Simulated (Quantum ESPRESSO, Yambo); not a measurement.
# TlCl (Pm-3m): Bethe-Salpeter spectra with Yambo, part 3 of 3

Aim: the absorption spectrum of TlCl (Pm-3m) with electron-hole interaction, and what each part of the kernel does.

Quantum ESPRESSO 7.5 and Yambo 5.3.0; PBE and many-body steps on it, plane waves. Known limits of the many-body steps: not at the basis limit; no spin-orbit coupling; coarse k mesh; bindings not settled in the k mesh.

So far. Step 10 (Finite momentum (q 3)): The lowest state lies at 3.954 eV.

The database entry behind the starting cell differs from later determinations by our own check (0.1 to 0.3 % short, probably kX units), so it need not match the best structure at ambient conditions.

## Step 12: Window without empty bands

Level of this step: Bethe-Salpeter equation on PBE with a scissors shift, plane waves, norm-conserving pseudopotentials (Yambo).

Input file bse10.in:

```
optics
bss
bse
em1s
dipoles
rim_cut
RandQpts= 1000000
RandGvec= 1 RL
Chimod= "HARTREE"
BSKmod= "SEX"
BSEmod= "resonant"
BSSmod= "d"
BSENGexx= 30 Ry
BSENGBlk= 6 Ry
% BSEQptR
 1 | 1 |
%
% BSEBands
 13 | 14 |
%
% BEnRange
 0 | 6 | eV
%
% BDmRange
 0.1 | 0.1 | eV
%
BEnSteps= 121
% BLongDir
 1 | 0 | 0 |
%
% BndsRnXs
 1 | 73 |
%
NGsBlkXs= 6 Ry
% LongDrXs
 1 | 1 | 1 |
%
% KfnQP_E
 1.248 | 1.0 | 1.0 |
%
WRbsWF
```

Command:

```console
OMP_NUM_THREADS=1 mpirun -n 4 yambo -F bse10.in -J bse10,bse3_W -C bse10 > bse10.log
```

The program printed:

```text
 Yambo, version 5.3.0

 [02] CORE Variables Setup
 =========================

  [... cell, symmetries and grids as in the set-up ...]

  [02.05] Energies & Occupations
  ==============================

  [X] === General ===
  [X] Electronic Temperature                        :  0.000000  0.000000 [eV K]
  [X] Bosonic    Temperature                        :  0.000000  0.000000 [eV K]
  [X] Finite Temperature mode                       : no
  [X] El. density                                   :  0.49682E+24 [cm-3]
  [X] Fermi Level                                   :  6.632925 [eV]

  [X] === Gaps and Widths ===
  [X] Conduction Band Min                           :  2.083927 [eV]
  [X] Valence Band Max                              :  0.000000 [eV]
  [X] Filled Bands                                  :  14
  [X] Empty Bands                                   :   15  141
  [X] Direct Gap                                    :  2.083927 [eV]
  [X] Direct Gap localized at k                     :  3
  [X] Indirect Gap                                  :  2.083927 [eV]
  [X] Indirect Gap between kpts                     :  3  3
  [X] Last valence band width                       :  2.015372 [eV]
  [X] 1st conduction band width                     :  5.716830 [eV]

 [03] Transferred momenta grid and indexing
 ==========================================

 IBZ Q-points                                      :  10
 BZ  Q-points                                      :   64

 K/Q-points units:
 rlu = crystal or reduced units; cc = cartesian coordinates; iku = interal k-units

 Q [ 1]         [rlu]:  0.000000  0.000000  0.000000
 Q [ 2]         [rlu]:  0.000000  0.000000  0.250000
 Q [ 3]         [rlu]:  0.000000  0.000000 -0.500000
[...]
[K+QP] Fermi Level                                :  0.000000 [eV]

  [K+QP] === Gaps and Widths ===
  [K+QP] Conduction Band Min                        :  2.083927 [eV]
  [K+QP] Valence Band Max                           :  0.000000 [eV]
  [K+QP] Filled Bands                               :  14
  [K+QP] Empty Bands                                :   15  141
  [K+QP] Direct Gap                                 :  2.083927 [eV]
  [K+QP] Direct Gap localized at k                  :  3
  [K+QP] Indirect Gap                               :  2.083927 [eV]
  [K+QP] Indirect Gap between kpts                  :  3  3
  [K+QP] Last valence band width                    :  2.015372 [eV]
  [K+QP] 1st conduction band width                  :  5.716830 [eV]

  [coarse-grid] Minimum Bare Gap        [ev]:  2.083927
  [coarse-grid] Minimum Gap Correction  [ev]:  0.000000

  Eqp @ K [ 1]
  -125.2421  -70.3484  -70.3484  -70.3484  -13.7799   -9.9409   -9.9409   -9.6967
  -9.696657 -9.696657 -4.557749 -1.525193 -1.525193 -1.525193  7.800757  7.800757
    7.82218   7.82218   7.82218  12.52327  13.91351  13.91351  13.91351  16.57685
[...]
Eqp @ K [ 2]
[...]
Eqp @ K [ 3]
[...]
Eqp @ K [ 8]
[...]
Eqp @ K [ 9]
[...]
2.54198  12.83935  12.83935  12.83935  16.46292  16.46292  17.01552  17.29853
   17.29853  17.29853  21.83181  21.83181  21.83181  23.14729  23.14729  23.14729

 [06] Dipoles
 ============

  [06.01] Setup: observables and procedures
  =========================================

  [WARNING] [r,Vnl^pseudo] included in position and velocity dipoles.

  [WARNING] In case H contains other non local terms, these are neglected

 [07] Static Dielectric Matrix
 =============================

 [RD./bse3_W//ndb.em1s]----------------------------------------------------------
  Brillouin Zone Q/K grids (IBZ/BZ)                :   10   64   10   64
  RL vectors                                       :   5377 [WF]

[ERROR] STOP signal received while in[08.01.01] Transition pre-analysis @q1
[ERROR] The whole BSE has zero dimension !
```

The run stopped with an error.

The program's words: [ERROR] STOP signal received while in[08.01.01] Transition pre-analysis @q1 [ERROR] The whole BSE has zero dimension !

The fault put into this input: window without empty bands.

## Step 13: Empty states on the mesh, 6×6×6 mesh, 46 bands

This step: Quantum ESPRESSO 7.5; DFT, PBE, plane waves, norm-conserving pseudopotentials.

Input file pw.in:

```
&control
  calculation = 'nscf'
  prefix = 'x'
  outdir = 'o'
  pseudo_dir = 'pseudo'
/
&system
  ibrav = 0
  nat = 2
  ntyp = 2
  ecutwfc = 76.0
  nbnd = 46
  force_symmorphic = .true.
/
&electrons
  conv_thr = 1e-9
  electron_maxstep = 80
  diago_full_acc = .true.
  diago_thr_init = 5e-6
/
ATOMIC_SPECIES
  Tl 204.38 Tl.upf
  Cl 35.45 Cl.upf
CELL_PARAMETERS angstrom
  3.8340000000 0.0000000000 0.0000000000
  0.0000000000 3.8340000000 0.0000000000
  0.0000000000 0.0000000000 3.8340000000
ATOMIC_POSITIONS crystal
  Tl 0.0000000000 0.0000000000 0.0000000000
  Cl 0.5000000000 0.5000000000 0.5000000000
K_POINTS automatic
  6 6 6 0 0 0
```

Command:

```console
OMP_NUM_THREADS=1 mpirun -n 4 pw.x -nk 4 -in pw.in > pw.out
```

The program printed:

```text
[banner, memory and clock lines left out]
Program PWSCF v.7.5 starts

     Atomic positions and unit cell read from directory:
     o/x.save/

     Message from routine setup:
     using ibrav=0 with symmetry is DISCOURAGED, use correct ibrav instead

     G-vector sticks info

     bravais-lattice index     =            0
     lattice parameter (alat)  =       7.2452  a.u.
     unit-cell volume          =     380.3233 (a.u.)^3
     number of atoms/cell      =            2
     number of atomic types    =            2
     number of electrons       =        28.00
[...]
k = 0.0000 0.0000 0.1667 (  4248 PWs)   bands (ev):

[...]
38.9337  41.0062  41.0062  41.4198  41.8739  41.8739

          k = 0.0000 0.0000 0.3333 (  4228 PWs)   bands (ev):

[...]
23.8358  24.3550  24.3550  27.4208  27.4398  27.4398  28.0880  28.8916
    29.2970  33.9026  34.2814  34.2814  34.9076  35.2076  35.6755  35.6755
    40.2476  40.6470  40.6470  40.9758  41.8316  42.6458

          k = 0.0000 0.0000-0.5000 (  4220 PWs)   bands (ev):

     [... further k-points ...]

     highest occupied, lowest unoccupied level (ev):     6.6329    8.7169

     XML data file, pseudopotentials, collected wavefunctions
```

Run time: 6.4 s. Hardware: 4 MPI ranks; peak memory 0.26 GiB.

This step gave:

- gap: 2.084 eV
- k of the valence top: 0, 0, -0.5
- k of the conduction bottom: 0, 0, -0.5
- least direct gap: 2.084 eV
- k points computed: 20
- lowest point of the top converged band, above the valence top: 33.55 eV

On this mesh the gap is 2.084 eV.

## Step 14: Conversion and set-up

This step: Yambo 5.3.0; conversion and set-up on PBE, plane waves, norm-conserving pseudopotentials.

Command:

```console
(cd o/x.save; p2y > p2y.log; mv SAVE ../..); yambo > setup.log
```

The program printed:

```text
 Yambo, version 5.3.0

 [02] CORE Variables Setup
 =========================

  [02.01] Unit cells
  ==================

  Cell kind             :  CUB
  Atoms in the cell     :  Tl  Cl
  number of Tl atoms    :  1
  number of Cl atoms    :  1

  List of atomic masses
  Mass of Tl    :  204.3800
  Mass of Cl    :  35.45000

  List of atomic coordinates    : [cc]
  Tl1       :  0.000000  0.000000  0.000000  order 1
  Cl1       :  3.622605  3.622605  3.622605  order 2

  Alat factors          :  7.245210  7.245210  7.245210 [a.u.]
  Direct lattice volume :  380.3233 [a.u.]
[...]
K/Q-points units:
 rlu = crystal or reduced units; cc = cartesian coordinates; iku = interal k-units

 Q [ 1]         [rlu]:  0.000000  0.000000  0.000000
 Q [ 2]         [rlu]:  0.000000  0.000000  0.166667
 Q [ 3]         [rlu]:  0.000000  0.000000  0.333333
[...]
Q [ 8]         [rlu]:  0.000000  0.333333  0.333333
 Q [ 9]         [rlu]:  0.000000  0.333333 -0.500000
 Q [10]         [rlu]:  0.000000 -0.500000 -0.500000
     [... 8 further rows ...]
 Q [19]         [rlu]:  0.333333 -0.500000 -0.500000
 Q [20]         [rlu]: -0.500000 -0.500000 -0.500000

  [03.01] X indexes
  =================

   [03.01.01] Sigma indexes
   ========================

 [06] Game Over & Game summary
```

## Step 15: k mesh (6×6×6)

This step: Bethe-Salpeter equation on PBE with a scissors shift, plane waves, norm-conserving pseudopotentials.

bse12.in, as its differences from bse10.in of step 12:

```diff
@@ -13,3 +13,3 @@
 BSENGexx= 30 Ry
-BSENGBlk= 6 Ry
+BSENGBlk= 4 Ry
 % BSEQptR
@@ -18,3 +18,3 @@
 % BSEBands
- 13 | 14 |
+ 12 | 20 |
 %
@@ -31,5 +31,5 @@
 % BndsRnXs
- 1 | 73 |
+ 1 | 46 |
 %
-NGsBlkXs= 6 Ry
+NGsBlkXs= 4 Ry
 % LongDrXs
```

Command:

```console
OMP_NUM_THREADS=1 mpirun -n 4 yambo -F bse12.in -J bse12 -C bse12 > bse12.log
```

The program printed:

```text
 Yambo, version 5.3.0

 [02] CORE Variables Setup
 =========================

  [... cell, symmetries and grids as in the set-up ...]

  [02.05] Energies & Occupations
  ==============================

  [X] === General ===
  [X] Electronic Temperature                        :  0.000000  0.000000 [eV K]
  [X] Bosonic    Temperature                        :  0.000000  0.000000 [eV K]
  [X] Finite Temperature mode                       : no
  [X] El. density                                   :  0.49682E+24 [cm-3]
[...]
[08.01.04] Independent Particles properties @q1
   ===============================================

   ==========================================================

   [BSE] Exchange components :  1045
   [BSE] Correlation components :   81  301

    [08.01.05.01] Screened interaction header I/O
    =============================================

    [08.01.05.02] Main kernel loop
    ==============================

    [08.01.05.03] Wave-Function Phases
    ==================================

    [BSE] WF phases found       :  53.29861 [o/o]

   [08.01.06] BSE solver(s) @q1
   ============================

   [08.01.07] Diago Solver @q1
   ===========================

 [11] Game Over & Game summary
```

Numbers from this step:

```
transitions in the window                                      : 3888
direct gap of the transition levels                            : 3.332 eV
lowest state                                                   : 3.023 eV
first strong exciton (over a fiftieth of the strongest listed) : 3.023 eV
binding of the lowest state below the direct gap               : 0.3087 eV
Coulomb term of one mesh cell                                  : 0.3529 eV
```

The binding is 0.87 times the screened Coulomb term of one mesh cell (0.35 eV), so it is not shown settled.

The lowest state lies at 3.023 eV, 0.309 eV under the direct gap.

The window of bands is narrower than in the first exciton run, so this row is not like for like with it.

The program warns that the window of bands cuts a degenerate level, which breaks the symmetry of states and spectrum.

## Step 16: The runs together

| run | mesh | transitions | broadening (eV) | direct gap (eV) | lowest state (eV) | binding (eV) | mesh cell's term (eV) | tallest peak (eV) | height |
| --- | --- | --- | --- | --- | --- | --- | --- | --- | --- |
| excitons | 4×4×4 | 1536 | 0.1 | 3.332 | 2.926 | 0.406 | 0.482 | 5.20 | 35.2 |
| levels from G0W0 | 4×4×4 | 1536 | 0.1 | 3.332 | 2.927 | 0.405 | 0.482 | 5.40 | 27.9 |
| triplet (no exchange term) | 4×4×4 | 1536 | 0.1 | 3.332 | 2.894 | 0.438 | 0.482 | - | - |
| beyond Tamm-Dancoff | 4×4×4 | 1536 | 0.1 | 3.332 | 2.922 | 0.410 | 0.482 | 5.15 | 33.5 |
| finite momentum (q 2) | 4×4×4 | 1152 | 0.1 | - | 3.923 | - | - | 5.70 | 15.8 |
| finite momentum (q 3) | 4×4×4 | 1152 | 0.1 | - | 3.954 | - | - | 5.05 | 5.44 |
| RPA with local fields (no direct term) | 4×4×4 | 1536 | 0.1 | 3.332 | - | - | - | 6.60 | 18.7 |
| k mesh (6×6×6) | 6×6×6 | 3888 | 0.1 | 3.332 | 3.023 | 0.309 | 0.353 | 4.75 | 19.3 |

## Step 17: Results

- excitons: lowest state 2.926 eV (not settled in the k mesh)
- levels from G0W0: lowest state 2.927 eV (not settled in the k mesh)
- triplet (no exchange term): lowest state 2.894 eV (not settled in the k mesh)
- beyond Tamm-Dancoff: lowest state 2.922 eV (not settled in the k mesh)
- finite momentum (q 2): lowest state 3.923 eV (not settled in the k mesh)
- finite momentum (q 3): lowest state 3.954 eV (not settled in the k mesh)
- RPA with local fields (no direct term): tallest peak 6.6 eV
- k mesh (6×6×6): lowest state 3.023 eV (not settled in the k mesh)

On the 4×4×4 mesh the lowest exciton lies at 2.926 eV, 0.406 eV below the direct gap; one cell of the mesh carries a screened Coulomb term of 0.48 eV, so this binding is not shown settled. Levels from G0W0, against «excitons (4×4×4)»: the lowest state stays within 0.01 eV (keys changed: KfnQP_E, BEnSteps and BEnRange). Triplet (no exchange term), against «excitons (4×4×4)»: the lowest state moves by −0.031 eV (keys changed: BSENGexx, BEnSteps and BEnRange). Triplets are dark. Beyond Tamm-Dancoff, against «excitons (4×4×4)»: the lowest state stays within 0.01 eV (keys changed: BSEmod, BEnSteps and BEnRange). Finite momentum (q 2), against «excitons (4×4×4)»: the lowest state moves by +0.997 eV (keys changed: BSEBands, BSEQptR, BEnSteps, BEnRange and the band window). Finite momentum (q 3), against «excitons (4×4×4)»: the lowest state moves by +1.029 eV (keys changed: BSEBands, BSEQptR, BEnSteps, BEnRange and the band window). RPA with local fields (no direct term), against «excitons (4×4×4)»: the tallest peak goes from 5.20 eV to 6.60 eV (keys changed: BSKmod, BSSmod and BSHayTrs). k mesh (6×6×6), against «excitons (4×4×4)»: the lowest state moves by +0.098 eV (keys changed: BndsRnXs, NGsBlkXs, BSEBands, BSENGBlk, BEnSteps, BEnRange, the mesh and the band window). A rigid shift treats all transitions alike. In the G0W0 table the openings from the upper filled bands to the empty bands at the same k run from +1.25 to +2.20 eV (median +1.67), where the shift is +1.25 eV, so peaks stand off by such differences. Lines within a few meV of each other can be one level split by numerical noise, or distinct levels. Screening is static and electronic alone, and only transitions inside the band window count. The 4×4×4 mesh is coarse for this cell, which bears on the long-range parts of exchange and screening. Where an edge is built on 6p states of lead, bismuth or thallium, scalar-relativistic gaps usually stand too wide, by a few tenths to over one eV. The many-body steps are scalar-relativistic: spin-orbit coupling is not in them.

[Paths, hosts, dates, memory and timing lines, banners, echoed tables and standing remarks are left out of the program output.]

[Logs are printed without paths, hosts, clocks, repeated set-up lines and the standing remarks that a program may print on its own settings, such as how far it seeks lower states.]

[Runs of the session that timed out or met a known fault of the program may be left out.]

[Hosts, paths, dates, database ids (printed as entryN), source tags and the programs' standing remarks are cut or masked in the printed files.]
